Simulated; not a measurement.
# V_F in LiF (Fm-3m), charge +1, part 2 of 2

Wanted: the geometry of V_F at charge +1 in LiF (Fm-3m), and the states that it brings. We take a cell of 96 host atoms with 1 F taken out.

Plane-wave PAW DFT, PBEsol; relaxation and single points of a defect supercell at fixed charge in a uniform background.

So far: Set-up; Relaxing the atoms, PBEsol.

## (3) Single point

Level of this step: plane-wave PAW DFT, PBEsol; single point of a charged defect supercell on the structure relaxed with PBEsol; PAW set soft_1.

Defect states can disperse in a cell of this size, so the energy is taken again at a 2×2×2 shifted mesh, on the relaxed structure. This run also reports how far each state near the gap is spread.

The sampling is now a 2×2×2 shifted mesh.

Contents of qp1.point/input.yaml:

```yaml
crystal:
  checkpoint: "../qp1.relax.run"
  host: checkpoint
total_charge: 1
basis:
  ecutwfc: 420
  xc_grid: 2
hamiltonian:
  xc: pbesol
  pseudopotentials: { kind: paw, paw: { folder: soft_1 }, xc_functional: pbe }
kpoints:
  mp_grid: { grid: [2, 2, 2], shift: [0.5, 0.5, 0.5] }
scf:
  occupations: { method: fermi_dirac, width: 0.01 }
  max_iter: 60
output:
  forces: true
  eigenvalues: true
  charged_corrections:
    epsilon: 2.09
    static_epsilon: 9.46
    defect_position: [0.5, 0.625, 0.375]
  eigenstates: { localisation: true }
  populations: true
  band_densities: [{ bands: [v1, v1] }, { bands: [c1, c1] }]
  write_density: true
  write_potential: true
  volumetric_format: npy
checkpoint:
  read: "../qp1.relax.run"
  write: "../qp1.point.run"
  compress: false
  write_wavefunctions: false
  write_every: 100000
```

Started as:

```sh
dft run input.yaml --threads 4 --pin off --max-ram 7536MiB --backend cpu --events-out ev --progress --plain --runs-dir out
```

Numbers of over 12 decimals in the logs are rounded to 6 here.

Log:

```text
[...]
crystal.checkpoint: the structure is that of <dir>, a `relax` run, at its step 5: its result, under pbesol at a charge of 1 e; 95 atoms read, 0 with a starting moment; crystal.structure_sha256 for this input is
[...]
Crystal: 95 atoms, lattice volume = 771.801 Å³
Basis set: ecut = 420 eV, 15053 PW (Γ), exchange–correlation on 120×160×160 points (8 copies of the dense FFT grid, shifted against one another)
Bands: 331, of which v1, the nominal top of the filled ones, is band 236 counted from 1 (235 counted from 0)
Symmetry: 1 space group operations
[...]
k-points: 4 of 8 (time reversal used)
[...]
iter 1 solved again at ethr=5.39e-9 eV; its pass at ethr=3.10e-3 eV (dr2=2.55e-5 eV) is discarded
[...]
SCF iter   4: F=-47517.514925 eV  HF=-47517.514925 eV  |F-HF|=5.35e-8  |Δ(HF+E_count)|=   4.10e-7  Δρ=1.89e-6  dr2=2.85e-8  ethr=2.12e-11  ⟨swp⟩=22.8  Hψ=9912  notcnv=0
SCF 1 converged in 4 iterations: F = -47517.514925 eV  dr2 = 2.85e-8
[...]
SCF converged after 4 iterations
Free energy (F): -47517.514925 eV
[...]
Internal energy: -47517.514925 eV  (E = F + TS)
E sigma→0 (E₀):  -47517.514925 eV
Fermi energy:    4.605679 eV
[...]
--- Forces (eV/Å), atoms counted from 1 ---
  atom   1  Li     0.00007630     0.00013053    -0.00020151
  atom   2  F      0.00010921     0.00000616     0.00020966
  [... 19 atoms left out ...]
  atom  22  F      0.00057689     0.00006242    -0.00061608
  [... 21 atoms left out ...]
  atom  44  F     -0.00081541     0.00067754    -0.00014947
  [... 1 atom left out ...]
  atom  46  F      0.00006581     0.00058735    -0.00049299
  [... 5 atoms left out ...]
  atom  52  Li     0.00004283    -0.00011231     0.00073066
  [... 5 atoms left out ...]
  atom  58  Li     0.00013722     0.00094609    -0.00030191
  [... 1 atom left out ...]
  atom  60  Li    -0.00162373    -0.00002091     0.00024319
  [... 14 atoms left out ...]
  atom  75  F     -0.00107778     0.00099290     0.00004309
  [... 6 atoms left out ...]
  atom  82  Li     0.00159756     0.00005629    -0.00004765
  [... 1 atom left out ...]
  atom  84  Li    -0.00028334    -0.00104602     0.00047356
  [... 5 atoms left out ...]
  atom  90  Li    -0.00006685     0.00032469    -0.00116179
  [... 5 atoms left out ...]
  max |Σ_I F_I| component: 1.04e-5 eV/Å
--- Charged-cell corrections in eV (Makov–Payne, q = +1.000 e, ε = 2.090 of the electrons, 9.460 with the ions) ---
[...]
E_corr1          = +1.069962  (monopole, q²α_M/2εL)
  F Makov-Payne    = n/a  (the rows are of the electrons' constant alone; dft place-levels tells what screens the charge)
[...]
--- Band table (eV) ---
[...]
[... further k-points left out ...]
--- Löwdin populations: 95 sites ---
  site symbol       q [e]
     0     Li      2.2184
     1      F      7.7181
  [... 19 atoms left out ...]
    21      F      7.7157
  [... 21 atoms left out ...]
    43      F      7.7156
  [... 1 atom left out ...]
    45      F      7.7161
  [... 5 atoms left out ...]
    51     Li      2.2090
  [... 5 atoms left out ...]
    57     Li      2.2090
  [... 1 atom left out ...]
    59     Li      2.2093
  [... 14 atoms left out ...]
    74      F      7.7157
  [... 6 atoms left out ...]
    81     Li      2.2093
  [... 1 atom left out ...]
    83     Li      2.2090
  [... 5 atoms left out ...]
    89     Li      2.2090
  [... 5 atoms left out ...]
  spilling = 0.005918 (of n_electrons = 472.000000)
--- Band densities, each state counted as filled ---
  window                                       electrons  max residual (eV)  cut levels
  bands: [v1, v1]                               2.000000             1.9e-9           0
  bands: [c1, c1]                               2.000000             4.4e-4           0
```

It took 1.8 min on 4 threads of Arm Neoverse V1, shared host; peak memory 4.6 GiB; 6.8 min of CPU time.

Reading the cycles: dr2 is the Hartree energy of the density residual (eV), the measure of convergence; HF is the Harris–Foulkes estimate of the energy, which meets the free energy F at convergence.

Under PBEsol at a 2×2×2 shifted mesh the largest force component on this structure is 0.00 eV/Å.

States next to the filling edge at the first k-point, on the run's own zero (eigenstates.tsv). The participation number counts the atoms that a state is spread over, of 95; bands count from 0.

| spin | band | energy (eV) | occupation | participation | largest share on | share |
| --- | --- | --- | --- | --- | --- | --- |
| both | 230 | 0.796 | 2.00 | 31.4 | F8 | 0.07 |
| both | 231 | 0.803 | 2.00 | 39.4 | F93 | 0.04 |
| both | 232 | 0.828 | 2.00 | 43.0 | F46 | 0.04 |
| both | 233 | 0.861 | 2.00 | 41.0 | F2 | 0.04 |
| both | 234 | 0.892 | 2.00 | 35.4 | F8 | 0.06 |
| both | 235 | 0.911 | 2.00 | 37.6 | F6 | 0.04 |
| both | 236 | 8.294 | 0.00 | 13.2 | Li52 | 0.11 |
| both | 237 | 10.361 | 0.00 | 92.3 | Li39 | 0.01 |
| both | 238 | 11.048 | 0.00 | 83.5 | F20 | 0.02 |
| both | 239 | 11.248 | 0.00 | 76.3 | F46 | 0.03 |
| both | 240 | 11.329 | 0.00 | 63.8 | Li60 | 0.04 |

Under PBEsol at the first k-point of a 2×2×2 shifted mesh, the highest filled state is spread over 38 of 95 atoms, and the lowest empty one, 7.38 eV above it, is spread over 13 of 95 atoms.

Löwdin populations of the atoms near the centre, and their excess over far atoms of the same element, which can also hold differences between inequivalent host sites (the log counts sites from 0):

| atom | distance from the centre (Å) | electrons | excess |
| --- | --- | --- | --- |
| Li84 | 2.21 | 2.209 | -0.010 |
| Li52 | 2.21 | 2.209 | -0.010 |
| Li58 | 2.21 | 2.209 | -0.010 |
| Li90 | 2.21 | 2.209 | -0.010 |
| Li82 | 2.22 | 2.209 | -0.010 |
| Li60 | 2.22 | 2.209 | -0.010 |
| F46 | 2.76 | 7.716 | -0.002 |
| F75 | 2.76 | 7.716 | -0.002 |

Smooth density of the highest filled band in the bc plane at fractional x = 0.500, through the centre, with atoms of F within 0.45 Å of it.

Ten steps, logarithmic in the rise over the least value, from '_' (0.00 × 1e-2 Å⁻³) to '@' (9.84 × 1e-2 Å⁻³), each cell a mean:
```
__..::::..________::::::________..::--::________..::--::________
__::++**++::____..--****==::____..==####--..____..==**##==::____
__::++%%%%**--____--##@@%%**--____--##@@%%##--..__--**@@%%##--__
____--**%%##==..____--**%%%%++::____--++%%@@**::____--++%%%%++::
______::====--..______..--++==::________--++++--______..--++==::
__________....____________......__________......__________....__
__::----..________________________....__________..::--::..______
__--**##++::______..::----..______::====..______..==####==..____
__::++%%@@++::____..--**##++::____::**%%**==..____--**@@%%**::__
____::++@@%%++..____::++##**--..____::==####==..____::==@@@@**::
______::++**==::______..----::..________--====..______..==**++::
__________......____________________________..____________..::..
__::----..________..::::..________________________..::..________
..--##%%**::______..==**++..______________________--++**--______
__::**@@@@==..______--####==..____________________..++##**--____
____..++@@@@++..______--####==..______________________==%%**--__
______::++**++::________--==--..______________________..====--..
________..::::..__________....____________________________....__
__::----..________::----..________..::..__________......________
..--**##++::____..==##%%++..______--++**--________::==++==::____
__::**%%@@++::____::**@@%%**::____..++####**::____..==####++..__
____::**@@%%++..____..==%%@@**::____..::**##==..____::++**++::__
______::==++==::______..==**++--________..----..______..::::..__
________......____________..::..________________________________
```
Columns run along b (11.3 Å), rows up along c (11.3 Å). Atoms in or near the plane, at fractional coordinates: F at (0.12, 0.13), F at (0.13, 0.37), F at (0.13, 0.62), F at (0.13, 0.87), F at (0.38, 0.13), F at (0.38, 0.37), F at (0.38, 0.62), F at (0.38, 0.87), F at (0.63, 0.13), F at (0.63, 0.62), F at (0.63, 0.87), F at (0.87, 0.13), F at (0.87, 0.37), F at (0.87, 0.62) and more.

Smooth density of the lowest empty band in the bc plane at fractional x = 0.500, through the centre, with atoms of F within 0.45 Å of it.

Ten steps, logarithmic in the rise over the least value, from '0' (0.00 Å⁻³) to '9' (0.14 Å⁻³), each cell a mean:
```
10000000000000000000011100000011
00010000000000000001000000010000
00021000000000000001210000011000
00002100000011000001210000000000
00000000000000000000000000000000
00000001111100000111100000000000
00000001222210000122211000000000
00000001134410000014421100000000
00001000113555101036631100010000
00001100000288413327861000011000
00000000000035235654441000000000
00000000000012467787653210000000
00000001110013578899876520001110
00000001222242578999998741432221
10122101234588368999999863686532
10011100123457447899999875376432
11000000011111125789999886411011
10000000000000013467888876421000
00000000000000000124567764210000
00000000000000000037634542674000
00020000000011000016861221686210
10000000000000000124531000125532
11000000000000000112331000002332
11000000000000000011221100001122
```
Columns run along b (11.3 Å), rows up along c (11.3 Å). Atoms in or near the plane, at fractional coordinates: F at (0.12, 0.13), F at (0.13, 0.37), F at (0.13, 0.62), F at (0.13, 0.87), F at (0.38, 0.13), F at (0.38, 0.37), F at (0.38, 0.62), F at (0.38, 0.87), F at (0.63, 0.13), F at (0.63, 0.62), F at (0.63, 0.87), F at (0.87, 0.13), F at (0.87, 0.37), F at (0.87, 0.62) and more.

Electrostatic potential energy in the bc plane at fractional x = 0.500, through the centre, with atoms of F within 0.45 Å of it. With pseudopotentials it is smooth inside the atoms' cores, unlike the true potential.

Ten even steps from '_' (-39 eV) to '@' (7 eV), each cell a mean:
```
@@@@@@@@@@@@@@@@@@@@@@@@@@@@@@@@@@@@@@@@@@@@@@@@@@@@@@@@@@@@@@@@
@@@@**==**@@@@@@@@@@**==**@@@@@@@@@@++==**@@@@@@@@@@++--**@@@@@@
@@@@==____--@@@@@@@@==____--@@@@@@@@==____--@@@@@@@@==____--@@@@
@@@@%%==__..##@@@@@@%%==__..##@@@@@@%%--....##@@@@@@@@==....##@@
@@@@@@@@####@@@@@@@@@@@@##**@@@@@@@@@@@@####@@@@@@@@@@@@%%##@@@@
@@@@@@@@@@@@@@@@@@@@@@@@@@@@@@@@@@@@@@@@@@@@@@@@@@@@@@@@@@@@@@@@
@@@@@@@@@@@@@@@@@@@@@@@@@@@@@@@@@@@@@@@@@@@@@@@@@@@@@@@@@@@@@@@@
@@@@**==**@@@@@@@@@@##++**@@@@@@@@@@**++##@@@@@@@@@@**==**@@@@@@
@@@@++____--%%@@@@@@++____--%%@@@@@@==____==@@@@@@@@==____--@@@@
@@@@%%==__..**@@@@@@%%==____++@@@@@@%%::__..##@@@@@@%%--__..##@@
@@@@@@@@####@@@@@@@@@@@@##++%%@@@@@@@@@@****%%@@@@@@@@@@####@@@@
@@@@@@@@@@@@@@@@@@@@@@@@@@@@@@@@@@@@@@@@@@@@@@@@@@@@@@@@@@@@@@@@
@@@@@@@@@@@@@@@@@@@@@@@@@@@@@@@@@@@@@@@@@@@@@@@@@@@@@@@@@@@@@@@@
@@@@**--**@@@@@@@@@@**==++%%@@@@@@@@@@@@@@@@@@@@@@@@++==**@@@@@@
@@@@==____--@@@@@@@@**____::%%@@@@@@@@@@@@@@@@@@@@@@--____==@@@@
@@@@%%--__..##@@@@@@@@==....++@@@@@@@@@@@@@@@@@@@@@@%%::__::%%@@
@@@@@@@@%%##@@@@@@@@@@@@%%##%%@@@@@@@@@@@@@@@@@@@@@@@@@@####@@@@
@@@@@@@@@@@@@@@@@@@@@@@@@@@@@@@@@@@@@@@@@@@@@@@@@@@@@@@@@@@@@@@@
@@@@@@@@@@@@@@@@@@@@@@@@@@@@@@@@@@@@@@@@@@@@@@@@@@@@@@@@@@@@@@@@
@@@@++--**@@@@@@@@@@++--++@@@@@@@@@@++::==%%@@@@@@@@==::++@@@@@@
@@@@==____==@@@@@@@@==____--@@@@@@@@++____::%%@@@@@@==____==@@@@
@@@@%%==__..##@@@@@@%%==....##@@@@@@@@==..::##@@@@@@%%==..::%%@@
@@@@@@@@####@@@@@@@@@@@@%%##@@@@@@@@@@@@%%%%@@@@@@@@@@@@%%%%@@@@
@@@@@@@@@@@@@@@@@@@@@@@@@@@@@@@@@@@@@@@@@@@@@@@@@@@@@@@@@@@@@@@@
```
Columns run along b (11.3 Å; values clipped at the 3rd and 97th percentile), rows up along c (11.3 Å). Atoms in or near the plane, at fractional coordinates: F at (0.12, 0.13), F at (0.13, 0.37), F at (0.13, 0.62), F at (0.13, 0.87), F at (0.38, 0.13), F at (0.38, 0.37), F at (0.38, 0.62), F at (0.38, 0.87), F at (0.63, 0.13), F at (0.63, 0.62), F at (0.63, 0.87), F at (0.87, 0.13), F at (0.87, 0.37), F at (0.87, 0.62) and more.

## (4) Summary of results

```json
{
  "charge": "+1",
  "total moment": "none, the run has no spin polarisation",
  "energy gained in the first finished relaxation of this state as set up": "1.79 eV, from the randomly displaced start",
  "largest displacement from the ideal sites": "0.21 Å",
  "atoms nearest to the centre": "Li 2.21, Li 2.21, Li 2.21, Li 2.21, Li 2.22, Li 2.22 Å",
  "correction by place-levels, image charge and alignment (PBEsol)": "0.13 eV",
  "highest filled state at the first k-point": "spread over 38 of 95 atoms",
  "lowest empty state at the first k-point": "7.38 eV above it, spread over 13 of 95 atoms"
}
```

What this shows: At charge +1 the cell relaxes by 1.79 eV from its start (a figure that depends in part on that start) in its first finished relaxation; after the last one (PBEsol) atoms stand up to 0.21 Å from the ideal sites; at the first k-point the highest filled state is spread over 38 of 95 atoms and the lowest empty one lies 7.38 eV above it. place-levels (PBEsol) holds charge +1 at 0 μB, and puts (+1/0) at 6.10 eV above the valence top, with a gap of 9.06 eV. The energy fell by 1.792 eV from the randomly displaced start; against the sites as typed, Li60 ends farthest off, by 0.21 Å, once the mean shift is taken out. Against a neutral run at the same places, place-levels reads the difference in charge as narrow (0.71 Å where it is widest against the cell, wide from 1.20 Å); the carrier so read can be that of either run. Keep in mind: the images are only 8.5 Å apart; PBEsol makes the gap too small and tends to spread out bound carriers.

[Logs are printed without paths, hosts, clocks, repeated set-up lines and the standing remarks that a program may print on its own settings, such as how far it seeks lower states.]

[Hosts, paths, dates, database ids (printed as entryN), source tags and the programs' standing remarks are cut or masked in the printed files.]

[A defect's name tells the site on which it was built; relaxed atoms can leave that site.]

[For some hosts the program warned that the k-mesh of the response run may be too coarse for force constants and the static dielectric constant; such warnings are not shown here.]
